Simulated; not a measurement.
**Magnetic state of EuGe3Pt from several starts**

Aim: find out whether EuGe3Pt carries moments, and which collinear order costs least.

Main program and level: unnamed code; PBE with U = 6 eV on Eu f; plane-wave spin-polarised DFT, collinear, PAW, self-consistent single point; PAW set soft_1.

In doubt: couplings from runs with rigid moments are approximate, which bears on exchange couplings and what follows from them.

### 1. Starting point

Symmetry: I4mm, No. 107, tetragonal system. The conventional cell has a = 4.463 Å, b = 4.463 Å, c = 10.062 Å, α = 90.00°, β = 90.00°, γ = 90.00°. Nearest to Eu lie 12 Ge at 3.30 to 3.41 Å and 5 Pt at 3.49 to 3.55 Å. Nearest to Ge lie 1 Pt at 2.45 Å and 4 Ge at 2.68 Å and 4 Eu at 3.30 Å. Nearest to Ge lie 2 Pt at 2.49 Å and 6 Ge at 2.68 to 3.16 Å and 4 Eu at 3.31 to 3.41 Å. Pt has 5 Ge at 2.45 to 2.49 Å and 5 Eu at 3.49 to 3.55 Å nearest. Farther neighbours are not listed.

Coordinates:

```cif
data_structure
_symmetry_space_group_name_H-M 'I4mm'
_symmetry_Int_Tables_number 107
_cell_length_a 4.4633
_cell_length_b 4.4633
_cell_length_c 10.0625
_cell_angle_alpha 90.000
_cell_angle_beta 90.000
_cell_angle_gamma 90.000
_cell_volume 200.46
loop_
_atom_site_label
_atom_site_type_symbol
_atom_site_symmetry_multiplicity
_atom_site_Wyckoff_symbol
_atom_site_fract_x
_atom_site_fract_y
_atom_site_fract_z
_atom_site_occupancy
Eu1 Eu 2 a 0.00000 0.00000 0.00000 1
Ge1 Ge 2 a 0.00000 0.00000 0.40450 1
Ge2 Ge 4 b 0.00000 0.50000 0.25688 1
Pt1 Pt 2 a 0.50000 0.50000 0.14751 1
```

### 2. Start 1: ferro +

The first start has every moment pointing the same way.

Input file input.yaml:

```yaml
crystal:
  lattice:
    - [-2.23165, 2.23165, 5.03125]
    - [2.23165, -2.23165, 5.03125]
    - [2.23165, 2.23165, -5.03125]
  atoms:
    - { symbol: Eu, position: [0.0, 0.0, 0.0], spin: 7.0 }
    - { symbol: Ge, position: [0.4045, 0.4045, 0.0] }
    - { symbol: Ge, position: [0.75688, 0.25688, 0.5] }
    - { symbol: Ge, position: [0.25688, 0.75688, 0.5] }
    - { symbol: Pt, position: [0.64751, 0.64751, 0.0] }
magnetization:
  spin_polarized: true
kpoints:
  mp_grid: { grid: [10, 10, 10] }
hamiltonian:
  xc: pbe
  hubbard:
    sites: [{ species: Eu, l: f, u_eff: 6.0 }]
    projectors: ortho-atomic
  pseudopotentials: { kind: paw, paw: { folder: soft_1 } }
scf:
  occupations: { method: fermi_dirac, width: 0.05 }
  lower_state_search: "off"
checkpoint:
  write: ground.run
  compress: false
  write_wavefunctions: false
  write_every: 100000
```

On the command line:

```
$ dft run input.yaml --threads 4 --pin off --max-ram 8192MiB --backend cpu --events-out ev --progress --plain --runs-dir out
```

Numbers of over 12 decimals in the logs are rounded to 6 here.

The program printed:

```text
Engine: dft, aarch64-unknown-linux-gnu
Pseudopotentials: kind: paw
Pseudopotential: Eu, paw, valence charge 17, recommended cutoff 420 eV (normal), soft_1/Eu.paw
Pseudopotential: Ge, paw, valence charge 14, recommended cutoff 420 eV (normal), soft_1/Ge.paw
Pseudopotential: Pt, paw, valence charge 18, recommended cutoff 420 eV (normal), soft_1/Pt.paw
Functional definition: PBE
  parameter kappa = 0.804
  parameter beta = 0.066725
  exchange = pbe_x(kappa = kappa, mu = beta*pi^2/3)
  correlation = pbe_c(beta = beta)
Crystal: 5 atoms, lattice volume = 100.228 Å³
Basis set: ecut = 420 eV, 1977 PW (Γ)
Bands: 51, of which v1, the nominal top of the filled ones, is band 39 counted from 1 (38 counted from 0)
Symmetry: 8 space group operations
Space group: I4mm (ITA 107), of the structure as read, at distance tolerance 4.6e-5 Å
Magnetic group: BNS 107.227 (UNI 887), of the structure as read, at distance tolerance 4.6e-5 Å
k-points: 102 of 1000 (time reversal used)
Non-local potential: Eu, projectors of the file, l = 0: 3, l = 1: 2, l = 2: 2, l = 3: 3
Non-local potential: Ge, projectors of the file, l = 0: 2, l = 1: 2, l = 2: 3, l = 3: 1
Non-local potential: Pt, projectors of the file, l = 0: 3, l = 1: 2, l = 2: 2, l = 3: 1
PAW form: soft (Blöchl's): semilocal exchange-correlation on the pseudo side does not see the compensation charge
PAW one-centre angular grid: Eu, 590 points (default); XC on 64 Gauss nodes
PAW one-centre angular grid: Ge, 590 points (default); XC on 64 Gauss nodes
PAW one-centre angular grid: Pt, 590 points (default); XC on 64 Gauss nodes
Initial density: superposition of atomic densities (chi_scale 0.1, normalization cell)
Starting moments: Σ|m| = 7 μB on 1 of 5 sites
Initial wavefunctions: pseudopotential atomic-orbital guess
Functional: x = pbe(κ = 0.804, μ = 0.219515), c = pbe(β = 0.066725)
SCF iter   1: F=—  HF=-34178.372402 eV  |F-HF|=—  |Δ(HF+E_count)|=         —  Δρ=1.87e-1 (↑1.87e-1 ↓1.39e-1)  dr2=8.08e0  dr2_m=2.34e1  M=7.194 μB ∫|m|=7.536 μB  β_m=1.00  ethr=3.10e-3  ⟨swp⟩=6.4  Hψ=35656  notcnv=0  defer=7
preconditioner: auto → Kerker (q_TF=auto, 2.611 Å⁻¹)  [metal: Δε(μ)=0.010 eV  Ē_g=18.283 eV  σ=0.050 eV  W_gap=0.05  n_scr=32 (ndim 8)  ℏωp=30.4 eV  f_vac=0.000  D(μ)=1.57/eV (n_scr^D=10)]
spin=Collinear: Kerker preconditioning applied to the charge; magnetization (m = ρ↑ − ρ↓) channel mixes plain (no charge-response kernel on spin).
SCF iter   2: F=—  HF=-34171.865315 eV  |F-HF|=—  |Δ(HF+E_count)|=    6.51e0  Δρ=3.62e-2 (↑3.62e-2 ↓1.92e-2)  dr2=1.55e0  dr2_m=4.30e-1  M=7.027 μB ∫|m|=7.310 μB  β_m=1.00  ethr=3.10e-3  ⟨swp⟩=3.0  Hψ=24992  notcnv=0  defer=1046
SCF iter   3: F=—  HF=-34174.285679 eV  |F-HF|=—  |Δ(HF+E_count)|=    2.42e0  Δρ=1.15e-2 (↑1.15e-2 ↓7.14e-3)  dr2=2.79e-1  dr2_m=1.37e-2  M=6.998 μB ∫|m|=7.211 μB  β_m=1.00  ethr=2.01e-3  ⟨swp⟩=3.3  Hψ=18733  notcnv=0  defer=1052
SCF iter   4: F=—  HF=-34176.434167 eV  |F-HF|=—  |Δ(HF+E_count)|=    2.15e0  Δρ=4.04e-3 (↑4.04e-3 ↓3.98e-3)  dr2=7.53e-2  dr2_m=4.01e-3  M=6.981 μB ∫|m|=7.169 μB  β_m=1.00  ethr=3.63e-4  ⟨swp⟩=3.3  Hψ=21179  notcnv=0  defer=942
SCF iter   5: F=—  HF=-34178.257542 eV  |F-HF|=—  |Δ(HF+E_count)|=    1.82e0  Δρ=2.32e-3 (↑1.58e-3 ↓2.32e-3)  dr2=7.29e-3  dr2_m=1.65e-3  M=6.982 μB ∫|m|=7.164 μB  β_m=0.30  ethr=9.77e-5  ⟨swp⟩=2.6  Hψ=20192  notcnv=0  defer=954
Mixer restart at iter 5: flushing history
spin-set hold released at iteration 5 (site moments contracting): the magnetisation degrees of freedom join the quasi-Newton model from the next iteration; the mixer history was flushed
SCF iter   6: F=—  HF=-34178.813063 eV  |F-HF|=—  |Δ(HF+E_count)|=   5.56e-1  Δρ=2.55e-3 (↑2.01e-3 ↓2.55e-3)  dr2=3.96e-3  dr2_m=3.73e-3  M=6.979 μB ∫|m|=7.158 μB  β_m=0.62  ethr=9.46e-6  ⟨swp⟩=2.5  Hψ=20713  notcnv=0  defer=954
SCF iter   7: F=—  HF=-34179.500781 eV  |F-HF|=—  |Δ(HF+E_count)|=   6.88e-1  Δρ=1.65e-3 (↑1.65e-3 ↓1.19e-3)  dr2=8.29e-4  dr2_m=1.74e-3  M=6.974 μB ∫|m|=7.150 μB  β_m=0.81  ethr=5.14e-6  ⟨swp⟩=3.5  Hψ=24569  notcnv=0  defer=954
SCF iter   8: F=—  HF=-34179.503562 eV  |F-HF|=—  |Δ(HF+E_count)|=   2.78e-3  Δρ=4.12e-4 (↑4.12e-4 ↓1.91e-4)  dr2=2.49e-4  dr2_m=6.05e-5  M=6.975 μB ∫|m|=7.152 μB  β_m=0.90  ethr=1.08e-6  ⟨swp⟩=2.2  Hψ=16703  notcnv=0  defer=952
SCF iter   9: F=—  HF=-34179.503546 eV  |F-HF|=—  |Δ(HF+E_count)|=   1.62e-5  Δρ=1.20e-4 (↑1.20e-4 ↓8.31e-5)  dr2=4.27e-5  dr2_m=3.58e-6  M=6.976 μB ∫|m|=7.153 μB  β_m=0.92  ethr=3.24e-7  ⟨swp⟩=2.0  Hψ=15267  notcnv=0  defer=952
SCF iter  10: F=—  HF=-34179.503549 eV  |F-HF|=—  |Δ(HF+E_count)|=   3.06e-6  Δρ=4.62e-5 (↑4.30e-5 ↓4.62e-5)  dr2=1.69e-5  dr2_m=2.09e-8  M=6.976 μB ∫|m|=7.153 μB  β_m=0.89  ethr=5.55e-8  ⟨swp⟩=2.0  Hψ=17266  notcnv=0  defer=952
SCF iter  11: F=—  HF=-34179.503545 eV  |F-HF|=—  |Δ(HF+E_count)|=   3.85e-6  Δρ=3.06e-5 (↑3.06e-5 ↓2.74e-5)  dr2=4.17e-6  dr2_m=2.95e-7  M=6.976 μB ∫|m|=7.154 μB  β_m=0.86  ethr=2.19e-8  ⟨swp⟩=2.4  Hψ=17563  notcnv=0  defer=952
SCF iter  12: F=—  HF=-34179.503546 eV  |F-HF|=—  |Δ(HF+E_count)|=   3.33e-7  Δρ=4.00e-5 (↑4.00e-5 ↓1.34e-5)  dr2=2.68e-6  dr2_m=2.35e-7  M=6.976 μB ∫|m|=7.154 μB  β_m=0.68  ethr=5.41e-9  ⟨swp⟩=2.0  Hψ=16486  notcnv=0  defer=952
SCF iter  13: F=—  HF=-34179.503545 eV  |F-HF|=—  |Δ(HF+E_count)|=   6.14e-7  Δρ=6.05e-6 (↑6.05e-6 ↓5.41e-6)  dr2=1.46e-7  dr2_m=2.65e-9  M=6.976 μB ∫|m|=7.154 μB  β_m=0.84  ethr=3.48e-9  ⟨swp⟩=2.0  Hψ=15970  notcnv=0  defer=952
SCF iter  14: F=-34179.503545 eV  HF=-34179.503545 eV  |F-HF|=2.29e-8  |Δ(HF+E_count)|=   3.64e-8  Δρ=2.18e-6 (↑2.04e-6 ↓2.18e-6)  dr2=2.52e-8  dr2_m=1.18e-10  M=6.976 μB ∫|m|=7.154 μB  ethr=1.30e-10  ⟨swp⟩=11.6  Hψ=43672  notcnv=0
SCF 1 converged in 14 iterations: F = -34179.503545 eV  dr2 = 2.52e-8
  greatest PAW one-centre occupation: 1.000 electrons in one spin orbital (limit 2), on the Eu atom at site 0 (counted from 0), in its partial waves of l = 0
SCF converged after 14 iterations
Magnetization: 6.9759 μB (41.9879 up, 35.0121 down)
Absolute magnetization: 7.1520 μB (∫|ρ↑−ρ↓|, with the PAW one-centre terms)
Spin contamination: 0.0573 ħ² per cell (⟨S²⟩ above its minimum at these occupations)
Per-site moments (μB) at R_I (Å): [(6.920405, 1.360874), (-0.010528, 1.008681), (-0.013032, 1.026407), (-0.013032, 1.026407), (-0.019119, 1.008681)]
Free energy (F): -34179.503545 eV
Harris-Foulkes:  -34179.503545 eV  (|F-HF|=2.29e-8)
Internal energy: -34179.492756 eV  (E = F + TS)
E sigma→0 (E₀):  -34179.498150 eV
Entropy (-TS):   -0.010789 eV (-2.158 meV/atom)
Fermi energy:    13.648713 eV
--- Per-component energies (eV) ---
  E_band       = -518.931434
  E_kinetic    = 1170.348158
  E_local      = -9814.857860  (includes V_loc(G=0)·N_el)
  E_nonlocal   = 1534.095507
  E_hartree    = 4396.064280
  E_xc         = -596.901420
  E_vxc        = -641.838354  (∫ρ·V_xc dr)
  E_hubbard    = 0.202813  (on-site DFT+U / exact-exchange correction)
  E_vhub       = -20.461590  (the Hubbard potential's part of the band-sum identity)
  E_paw        = -21989.542094  (= ΣΔE_a)
  E_vpaw       = -1538.339152  (= ΣTr[D̂ρ^β])
  E_aug_tail   = 0.001181  (compensation charges beyond the density's cutoff)
  E_ewald      = -8878.903322
  E_smearing   = -0.010789  (= −TS)
  E_closure    = 0.000000  (closes the sum)
  Σ components = -34179.503545   (vs F -34179.503545, Δ=0.00e0)
Occupation matrices written to <dir>
```

Wall time 84 s (4 threads of Arm Neoverse N1, shared host); peak memory 1.2 GiB.

In the SCF lines HF is the Harris–Foulkes energy and dr2 the Hartree energy of the density residual, in eV; the loop may stop once dr2 is under the threshold and the program's other checks hold. Hψ counts applications of the Hamiltonian.

Site moment by atom:

```csv
atom,site moment (μB)
Eu1,6.92
Ge2,-0.01
Ge3,-0.01
Ge4,-0.01
Pt5,-0.02
```

The run ends ferromagnetic, with moments up to 6.92 μB.

### 3. Run 2 (antiferro q=(1/2,1/2,1/2) +−)

Wavevectors q are in fractions of the reciprocal vectors of the first cell as typed.

Now an order with opposed moments, at the same cutoff and smearing.

This order needs a doubled cell of 10 atoms.

input.yaml, the sections that differ from step 2:

```yaml
crystal:
  lattice:
    - [-4.4633, 4.4633, 10.0625]
    - [0.0, 0.0, 10.0625]
    - [0.0, 4.4633, 0.0]
  atoms:
    - { symbol: Eu, position: [0.0, 0.0, 0.0], spin: 7.0 }
    - { symbol: Eu, position: [0.5, 0.0, 0.0], spin: -7.0 }
    - { symbol: Ge, position: [0.0, 0.4045, 0.0] }
    - { symbol: Ge, position: [0.5, 0.4045, 0.0] }
    - { symbol: Ge, position: [0.0, 0.25688, 0.5] }
    - { symbol: Ge, position: [0.5, 0.25688, 0.5] }
    - { symbol: Ge, position: [0.5, 0.75688, 0.5] }
    - { symbol: Ge, position: [0.0, 0.75688, 0.5] }
    - { symbol: Pt, position: [0.0, 0.64751, 0.0] }
    - { symbol: Pt, position: [0.5, 0.64751, 0.0] }
kpoints:
  mp_grid: { grid: [5, 10, 10] }
# magnetization, hamiltonian, scf, checkpoint: as in step 2
```

The program printed:

```text
basis.fft_grid_basis auto: the FFT boxes are laid along the combinations [[1, -1, -1], [0, 1, 0], [0, 0, 1]] of the cell's own vectors, 4.463, 10.062 and 4.463 Å long. The dense box has 30×72×30 points. Along the cell's own vectors, as sized, it would have 80×72×30, 2.67 times as many. basis.fft_grid_basis: typed keeps the cell's own vectors: state it where this run's energies or levels are differenced outside the engine with another run's, or held beside a run that keeps those vectors.
[...]
Crystal: 10 atoms, lattice volume = 200.456 Å³
Basis set: ecut = 420 eV, 3953 PW (Γ), FFT grids on a1−a2−a3, a2, a3
Bands: 101, of which v1, the nominal top of the filled ones, is band 77 counted from 1 (76 counted from 0)
[... 1 set-up line as in the run before ...]
[...]
k-points: 63 of 500 (time reversal used)
[...]
Starting moments: Σ|m| = 14 μB on 2 of 10 sites
Starting magnetic order: antiferromagnet; a translation exchanges its spin sublattices: spin-degenerate at every k-point
[...]
SCF iter   1: F=—  HF=-68356.809653 eV  |F-HF|=—  |Δ(HF+E_count)|=         —  Δρ=1.65e-1 (↑1.65e-1 ↓1.65e-1)  dr2=1.63e1  dr2_m=4.69e1  M=0.000 μB ∫|m|=15.113 μB  β_m=1.00  ethr=3.10e-3  ⟨swp⟩=5.6  Hψ=21902  notcnv=0  defer=38
[...]
SCF iter  14: F=-68359.013658 eV  HF=-68359.013658 eV  |F-HF|=4.00e-8  |Δ(HF+E_count)|=   3.06e-8  Δρ=2.80e-6 (↑2.80e-6 ↓2.80e-6)  dr2=5.86e-8  dr2_m=7.44e-9  M=0.000 μB ∫|m|=14.337 μB  ethr=6.49e-11  ⟨swp⟩=13.5  Hψ=32667  notcnv=0
SCF 1 converged in 14 iterations: F = -68359.013658 eV  dr2 = 5.86e-8
[...]
SCF converged after 14 iterations
Magnetization: 0.0000 μB (77.0000 up, 77.0000 down)
Absolute magnetization: 14.3378 μB (∫|ρ↑−ρ↓|, with the PAW one-centre terms)
[...]
Per-site moments (μB) at R_I (Å): [(6.929159, 1.360874), (-6.929159, 1.360874), (0.00502056, 1.008681), (-0.00502056, 1.008681), (0.00505573, 1.026407), (-0.00505573, 1.026407), (0.00505573, 1.026407), (-0.00505573, 1.026407), (0.00627502, 1.008681), (-0.00627502, 1.008681)]
Free energy (F): -68359.013658 eV
[...]
Internal energy: -68358.992165 eV  (E = F + TS)
E sigma→0 (E₀):  -68359.002912 eV
Entropy (-TS):   -0.021493 eV (-2.149 meV/atom)
Fermi energy:    13.651658 eV
[...]
Occupation matrices written to <dir>
```

It took 2 min on 4 threads; peak memory 2.2 GiB; 7.8 min of CPU time.

Site moment by atom:

```csv
atom,site moment (μB)
Eu1,6.93
Eu2,-6.93
Ge3,0.01
Ge4,-0.01
Ge5,0.01
Ge6,-0.01
Ge7,0.01
Ge8,-0.01
Pt9,0.01
Pt10,-0.01
```

The run ends antiferromagnetic, with moments up to 6.93 μB, 0.657 meV an atom below the first run in free energy.

### 4. Start 3: antiferro q=(0,0,1/2) +−

A self-consistent run from these starting moments shows which magnetic state they lead to.

This order needs a doubled cell of 10 atoms.

This run holds the same structure in another cell (a 11.878 → 5.939 Å, b 10.062 → 5.939 Å, c 4.463 → 11.878 Å, α 90.0 → 135.9°, β 67.9 → 135.9°, γ 32.1 → 64.2°).

input.yaml, the sections that differ from step 3:

```yaml
crystal:
  lattice:
    - [-2.23165, 2.23165, 5.03125]
    - [2.23165, -2.23165, 5.03125]
    - [4.4633, 4.4633, -10.0625]
  atoms:
    - { symbol: Eu, position: [0.0, 0.0, 0.0], spin: 7.0 }
    - { symbol: Eu, position: [0.0, 0.0, 0.5], spin: -7.0 }
    - { symbol: Ge, position: [0.4045, 0.4045, 0.0] }
    - { symbol: Ge, position: [0.4045, 0.4045, 0.5] }
    - { symbol: Ge, position: [0.75688, 0.25688, 0.25] }
    - { symbol: Ge, position: [0.75688, 0.25688, 0.75] }
    - { symbol: Ge, position: [0.25688, 0.75688, 0.25] }
    - { symbol: Ge, position: [0.25688, 0.75688, 0.75] }
    - { symbol: Pt, position: [0.64751, 0.64751, 0.0] }
    - { symbol: Pt, position: [0.64751, 0.64751, 0.5] }
kpoints:
  mp_grid: { grid: [10, 10, 5] }
# magnetization, hamiltonian, scf, checkpoint: as in step 3
```

The program printed:

```text
[...]
Crystal: 10 atoms, lattice volume = 200.456 Å³
Basis set: ecut = 420 eV, 3927 PW (Γ)
Bands: 101, of which v1, the nominal top of the filled ones, is band 77 counted from 1 (76 counted from 0)
Symmetry: 4 space group operations
[...]
k-points: 93 of 500 (time reversal used)
[...]
Starting moments: Σ|m| = 14 μB on 2 of 10 sites
[...]
Free energy (F): -68359.008677 eV
[...]
Internal energy: -68358.986996 eV  (E = F + TS)
E sigma→0 (E₀):  -68358.997836 eV
Entropy (-TS):   -0.021682 eV (-2.168 meV/atom)
Fermi energy:    13.651780 eV
[...]
Occupation matrices written to <dir>
[key lines of the parts left out:]
SCF converged after 14 iterations
Magnetization: 0.0000 μB (77.0000 up, 77.0000 down)
```

The job ended after 2.5 min (4 threads; peak memory 2.9 GiB).

Site moment by atom:

```csv
atom,site moment (μB)
Eu1,6.93
Eu2,-6.93
Ge3,0.00
Ge4,0.00
Ge5,0.00
Ge6,0.00
Ge7,0.00
Ge8,0.00
Pt9,0.00
Pt10,0.00
```

The run ends antiferromagnetic, with moments up to 6.93 μB, 0.159 meV an atom below the first run in free energy.

### 5. Run 4 (antiferro q=(0,1/2,0) +−)

A self-consistent run from these starting moments shows which magnetic state they lead to.

The cell is doubled to 10 atoms to hold this order.

This run holds the same structure in another cell (b 5.939 → 11.878 Å, c 11.878 → 5.939 Å).

input.yaml, the sections that differ from step 4:

```yaml
crystal:
  lattice:
    - [-2.23165, 2.23165, 5.03125]
    - [4.4633, -4.4633, 10.0625]
    - [2.23165, 2.23165, -5.03125]
  atoms:
    - { symbol: Eu, position: [0.0, 0.0, 0.0], spin: 7.0 }
    - { symbol: Eu, position: [0.0, 0.5, 0.0], spin: -7.0 }
    - { symbol: Ge, position: [0.4045, 0.20225, 0.0] }
    - { symbol: Ge, position: [0.4045, 0.70225, 0.0] }
    - { symbol: Ge, position: [0.75688, 0.12844, 0.5] }
    - { symbol: Ge, position: [0.75688, 0.62844, 0.5] }
    - { symbol: Ge, position: [0.25688, 0.37844, 0.5] }
    - { symbol: Ge, position: [0.25688, 0.87844, 0.5] }
    - { symbol: Pt, position: [0.64751, 0.323755, 0.0] }
    - { symbol: Pt, position: [0.64751, 0.823755, 0.0] }
kpoints:
  mp_grid: { grid: [10, 5, 10] }
# magnetization, hamiltonian, scf, checkpoint: as in step 4
```

The program printed:

```text
[...]
Crystal: 10 atoms, lattice volume = 200.456 Å³
Basis set: ecut = 420 eV, 3921 PW (Γ)
Bands: 101, of which v1, the nominal top of the filled ones, is band 77 counted from 1 (76 counted from 0)
Symmetry: 2 space group operations
[...]
k-points: 141 of 500 (time reversal used)
[...]
Starting moments: Σ|m| = 14 μB on 2 of 10 sites
[...]
Free energy (F): -68359.010232 eV
[...]
Internal energy: -68358.988726 eV  (E = F + TS)
E sigma→0 (E₀):  -68358.999479 eV
Entropy (-TS):   -0.021507 eV (-2.151 meV/atom)
Fermi energy:    13.651577 eV
[...]
Occupation matrices written to <dir>
[key lines of the parts left out:]
SCF converged after 14 iterations
Magnetization: 0.0000 μB (77.0000 up, 77.0000 down)
```

It took 4.1 min on 4 threads; peak memory 4 GiB.

The run ends antiferromagnetic, with moments up to 6.93 μB, 0.314 meV an atom below the first run in free energy.

### 6. The states side by side

Lowest of the starts tried; no proof of the ground state. Ranking, by row:

```csv
typed order,final state,order kept,energy over the lowest (meV an atom),energy (meV a magnetic atom),largest moment (μB),net moment (μB a cell),atoms
"antiferro q=(1/2,1/2,1/2) +-",antiferromagnetic,yes,0,0,6.929,0,10
"antiferro q=(0,1/2,0) +-",antiferromagnetic,yes,0.343,1.713,6.928,0,10
"antiferro q=(0,0,1/2) +-",antiferromagnetic,yes,0.498,2.491,6.927,0,10
ferro +,ferromagnetic,yes,0.657,3.284,6.92,6.976,5
```

### 7. Against a Heisenberg model

Couplings from a run on the lowest state (rigid moments), the nearest shells, then any above a tenth of the largest J:

```csv
pair,distance (Å),mean J (meV),range within the shell (meV)
Eu–Eu,4.46,0.124,0
Eu–Eu,5.94,-0.0239,0
Eu–Eu,6.31,-0.0269,0
Eu–Eu,8.67,-0.0317,0
Eu–Eu,8.93,-0.00705,0
Eu–Eu,9.98,-0.00829,0
Eu–Eu,10.06,0.0543,0
Eu–Eu,10.72,-0.0426,0
```

With E = −Σ J e·e over ordered pairs, summed pair by pair out to 11.01 Å, the orders cost (meV a magnetic atom):

```csv
typed order,self-consistent,from the couplings
"antiferro q=(1/2,1/2,1/2) +-",0.0,0.0
"antiferro q=(0,1/2,0) +-",1.7,1.5
"antiferro q=(0,0,1/2) +-",2.5,2.0
ferro +,3.3,2.1
```

### 8. What came out

```
lowest state found                : antiferromagnetic (typed antiferro q=(1/2,1/2,1/2) +−)
largest site moment in that state : 6.93 μB
net moment a cell in that state   : 0 μB
next state                        : antiferromagnetic, 1.71 meV a magnetic atom higher
```

Of the runs that finished, the antiferromagnetic state from the start «antiferro q=(1/2,1/2,1/2) +−» lies lowest, with moments up to 6.93 μB, 1.7 meV a magnetic atom below the next, another antiferromagnetic state. The two lowest states lie so close that the mesh, the functional or spin–orbit coupling could swap them. The moments on Eu change by no more than 1 % between the orders, so they keep their size. The couplings rank the orders as the self-consistent runs do; the largest miss is 1.20 meV, on an order at 3.28 meV.

**Limits.** Only free energies at a smearing of 0.05 eV are compared; with states at the Fermi level the differences shift at zero width. Only 4 distinct collinear end states were compared; further patterns, canted and longer-period orders are not in the ranking. The cell is a database entry; whether it is the phase that this substance takes at low temperature was not checked, so the results belong to this structure alone. The program's own search for lower states was off in the run that this rests on. The 4f shell is half filled, so it carries no orbital moment to first order.

[Logs and program files are shortened in this print: banners, set-up blocks, solver, clock and traceback lines can be left out without a mark of their own.]

[Logs are printed without paths, hosts, clocks, repeated set-up lines and the standing remarks that a program may print on its own settings, such as how far it seeks lower states.]

[Hosts, paths, dates, database ids (printed as entryN), source tags and the programs' standing remarks are cut or masked in the printed files.]

[Where a cell is said to come from a database of computed structures, the database is the Materials Project.]
